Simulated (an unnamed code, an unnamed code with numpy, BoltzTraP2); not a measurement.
# Band extrema and thermoelectric coefficients of GaAs, part 3 of 3

Aim: where do the bands of GaAs have their extrema, how heavy are electrons and holes, and what Seebeck coefficient follows?

unnamed code; DFT PBEsol, scalar-relativistic, plane waves, PAW.

So far, gap on the ground-state mesh (eV): step 2 (a first look on a coarse mesh) 0.439; step 3 (k-mesh 12×12×12, smearing width 0.02 eV) 0.442; step 7 (k-mesh 12×12×12, smearing width 0.01 eV, other band count) 0.442.

## Step 9: BoltzTraP2 (continued)

Resolved: 1.6 or more steps of the interpolation mesh to the thermal or Fermi wavevector, and some 400 points in the thermal shell; interpolated between the rows of .condtens and .halltens to the stated doping; x, y and z agree. Transport, by row:

```
T (K)  doping (cm^-3, + holes)  mu - E_VBM (eV)  S x (uV/K)  sigma/tau x (1/(Ω m s))  kappa_e/tau x (W/(m K s))  R_H xyz, B along z (cm³/C)  resolved by the mesh
  250                 -1.00e21            1.352       -25.3                  1.26e20                    8.68e14                    -0.00551                    no
  250                 -3.00e20            1.134       -42.1                  5.43e19                    2.78e14                     -0.0165                    no
  250                 -1.00e20            1.015       -71.1                  2.28e19                    1.10e14                     -0.0538                    no
  250                 -3.00e19           0.9246       -48.5                  7.29e18                    6.76e13                      -0.242                    no
  250                 -1.00e19           0.7522        39.7                  2.51e18                    2.99e13                       -1.05                    no
  250                 -1.00e18           0.5188       -70.4                  8.16e17                    1.95e12                       -4.67                    no
  250                  1.00e18           0.0664       522.3                  6.99e16                    3.57e11                        6.79                    no
  250                  1.00e19           0.0139         328                  7.17e17                    3.50e12                       0.686                    no
  250                  3.00e19          -0.0155         238                  2.26e18                    1.03e13                       0.233                    no
  250                  1.00e20          -0.0584       136.3                  8.27e18                    3.65e13                      0.0747                    no
  250                  3.00e20          -0.1282        64.4                  2.41e19                    1.32e14                      0.0205                    no
  250                  1.00e21          -0.2818        30.5                  7.27e19                    4.26e14                     0.00647                    no
  500                 -1.00e21            1.339       -47.7                  1.31e20                    1.68e15                    -0.00521                   yes
  500                 -3.00e20            1.125         -71                  5.06e19                    5.88e14                     -0.0178                    no
  500                 -1.00e20           0.9971      -105.9                  2.04e19                    2.52e14                     -0.0585                    no
  500                 -3.00e19           0.8865       -88.1                  8.18e18                    1.47e14                      -0.219                    no
  500                 -1.00e19           0.7432       -53.6                  3.73e18                    5.97e13                      -0.683                    no
  500                 -1.00e18           0.4981      -155.1                  5.83e17                    5.78e12                       -6.15                    no
  500                  1.00e18           0.1829       583.8                  7.86e16                    1.30e12                        6.29                   yes
  500                  1.00e19            0.082         398                  7.81e17                    6.65e12                       0.686                   yes
  500                  3.00e19           0.0309         304                  2.36e18                    2.01e13                       0.228                   yes
  500                  1.00e20          -0.0339       202.3                  7.94e18                    7.10e13                      0.0677                   yes
  500                  3.00e20          -0.1168       119.6                  2.33e19                    2.37e14                      0.0202                   yes
  500                  1.00e21          -0.2763        60.1                  7.12e19                    8.08e14                     0.00573                   yes
  750                 -1.00e21            1.321       -71.8                  1.29e20                    2.42e15                    -0.00521                   yes
  750                 -3.00e20            1.108      -103.2                  4.90e19                    8.78e14                     -0.0182                   yes
  750                 -1.00e20           0.9686      -140.7                  1.95e19                    4.03e14                     -0.0606                    no
  750                 -3.00e19            0.839      -139.4                  7.77e18                    2.18e14                      -0.226                    no
  750                 -1.00e19            0.705      -117.9                  3.60e18                    9.51e13                       -0.68                    no
  750                 -1.00e18           0.4671      -204.9                  5.61e17                    1.64e13                       -5.76                    no
  750                  1.00e18           0.3093       185.3                  1.54e17                    3.20e13                       -7.76                   yes
  750                  1.00e19           0.1668       433.8                  7.80e17                    1.61e13                       0.589                   yes
  750                  3.00e19           0.0928       348.7                  2.32e18                    3.23e13                       0.212                   yes
  750                  1.00e20           0.0044       248.2                  7.70e18                    1.04e14                      0.0631                   yes
  750                  3.00e20          -0.0961       162.1                  2.26e19                    3.29e14                      0.0198                   yes
  750                  1.00e21          -0.2665        88.5                  7.00e19                    1.14e15                     0.00546                   yes
```

## Step 10: Transport again, with the gap or the interpolation changed, star functions 1607, stars per point 5

A gap that is too small overstates the minority carriers when hot, so the conduction bands are shifted up rigidly.

This step: DFT PBEsol, scalar-relativistic, plane waves, PAW (unnamed code with numpy post-processing).

Numbers from this step:

| Property | Result |
| --- | --- |
| gap used | 1.467 eV |

Mean of the diagonal. Table of Seebeck coefficient by n-type doping:

```
n-type doping (cm^-3)  300 K (μV/K)  600 K (μV/K)  900 K (μV/K)
               1.0e17             -          -378          -462
               1.0e18             -          -193          -274
               3.0e18             -             -             -
               1.0e19             -         -85.4          -163
               3.0e19         -60.7          -112          -167
               1.0e20         -68.9          -118          -160
               3.0e20           -43         -83.2          -122
               1.0e21         -29.8         -57.6             -
```

Mean of the diagonal. Seebeck coefficient against p-type doping:

```
p-type doping (cm^-3)  300 K (μV/K)  600 K (μV/K)  900 K (μV/K)
               1.0e17           736           814           860
               1.0e18           538           615           664
               3.0e18           444           521           569
               1.0e19           341           417           465
               3.0e19           250           323           371
               1.0e20           153           222           270
               3.0e20          76.3           137           182
               1.0e21          36.7          72.1           104
```

Settings: bands on 20×20×20 points, 1607 star functions (5 a point), sums on 120×120×120; conduction bands shifted by 1.02 eV, to a gap of 1.47 eV (a typed value near the measured gaps).

For p-type 1e18 cm⁻³ at 900 K the Seebeck coefficient goes from -17 to 664 µV/K.

## Step 11: Transport again, with the gap or the interpolation changed, star functions 3700, stars per point 12

Another number of star functions tests whether the interpolation has settled.

This step gave:

| Property | Result |
| --- | --- |
| electron density-of-states mass at 300 K | 0.0407 m_e, all valleys; rough where light |
| gap used | 0.4422 eV |

Mean of the diagonal. The Seebeck coefficient by n-type doping:

```
n-type doping (cm^-3)  300 K (μV/K)  600 K (μV/K)  900 K (μV/K)
               1.0e17             -             -          -156
               1.0e18             -          -190          -196
               3.0e18             -             -          -190
               1.0e19             -         -86.3          -163
               3.0e19         -60.3          -112          -168
               1.0e20           -69          -118          -160
               3.0e20         -43.3         -83.4          -122
               1.0e21         -29.8         -57.6             -
```

The hot, lightly doped rows show conduction by both carriers. Its onset is set by the gap, which a semilocal level does not get right.

Settings: bands on 20×20×20 points, 3700 star functions (12 a point), sums on 120×120×120; no shift of the gap.

For p-type 1e18 cm⁻³ at 900 K the Seebeck coefficient goes from -17 to -16 µV/K.

## Step 12: Results

| Quantity | Value |
| --- | --- |
| gap | 0.442 eV, direct |
| valence-band maximum | Γ |
| conduction-band minimum | Γ |
| electron masses (mₑ) | 0.0262, 0.0262, 0.0262 |
| hole masses along [100], from the top branch down (mₑ) | 0.341, 0.341, 0.0261 |
| hole masses along [111], from the top branch down (mₑ) | 0.802, 0.802, 0.024 |
| Seebeck coefficient at 300 K, p-type 1e19 cm⁻³ (x, y, z) | 341, 341, 341 µV/K |

**Reading.** GaAs has a direct gap of 0.44 eV at this level, from Γ to Γ, with conductivity masses of 0.026 mₑ (from the curvature) for electrons and 0.37 mₑ (thermal average) for holes. The conduction valley is nearly isotropic. It turns non-parabolic quickly (2.2 per eV), so the mass rises with filling. The valence top is 3-fold degenerate, so holes have several branches whose masses depend on direction. Spin–orbit coupling, left out here, would split a branch off, which lowers the hole density of states and the p-type Seebeck coefficient. At 1e20 cm⁻³ and 300 K the power factor over τ is larger for holes, by a factor of 1.9; equal relaxation times are assumed, which favours heavy bands. At low doping and high temperature, carriers excited across this gap cut the Seebeck coefficient and raise the Lorenz number. In a two-band k·p picture mₑ/m* = 1 + E_P/E_g, which gives a Kane energy of 16 eV: the mass scales with the gap, so a level that opens the gap makes the electrons heavier. Between 1e17 and 1e18 cm⁻³ the Seebeck coefficient of holes falls by 198 µV/K, the (k/e) ln 10 = 198 µV/K a decade of a non-degenerate gas. The Lorenz number goes from 1.94 there (1.86 for one parabolic band at constant τ) to 2.38 at 1e21 cm⁻³, near the degenerate limit of 2.44, in 1e-8 V²/K². Semilocal functionals usually give gaps that are too small, and light masses that are too light along with them. Spin–orbit coupling is left out, which can shift and split bands of the heavier elements.

Computed beside measured:

```
                  quantity  measured           PBEsol
band gap (direct gap) (eV)     1.412  0.44 (-0.97 eV)
```

Measured values from arxiv:0805.2212 (2008).

How well it matches: The band gap is off by -0.97 eV: a clear miss. Local and semilocal functionals usually give gaps below the measured ones. Zero-point and thermal motion shift the measured gap.

Measured cost of this study's runs, whether or not they are used above (PBEsol, GaAs, 2 atoms), all on 4 threads of Intel Xeon Platinum 8488C (Sapphire Rapids), shared host:

| program | run | k-mesh | cutoff | dense mesh | wall time |
| --- | --- | --- | --- | --- | --- |
| unnamed code | SCF | 12×12×12 | 420 eV | – | 1.9 s |
| unnamed code | SCF, dense-mesh levels and bands, from a saved state | 12×12×12 | 420 eV | 20×20×20 | 5.3 s |
| BoltzTraP2 | BoltzTraP2 interpolation and integration | – | – | 20×20×20 | 9.9 s |

[Launcher and loader lines and one remark on files are left out of these logs.]

[Logs are printed without paths, hosts, clocks, repeated set-up lines and the standing remarks that a program may print on its own settings, such as how far it seeks lower states.]

[Hosts, paths, dates, database ids (printed as entryN), source tags and the programs' standing remarks are cut or masked in the printed files.]
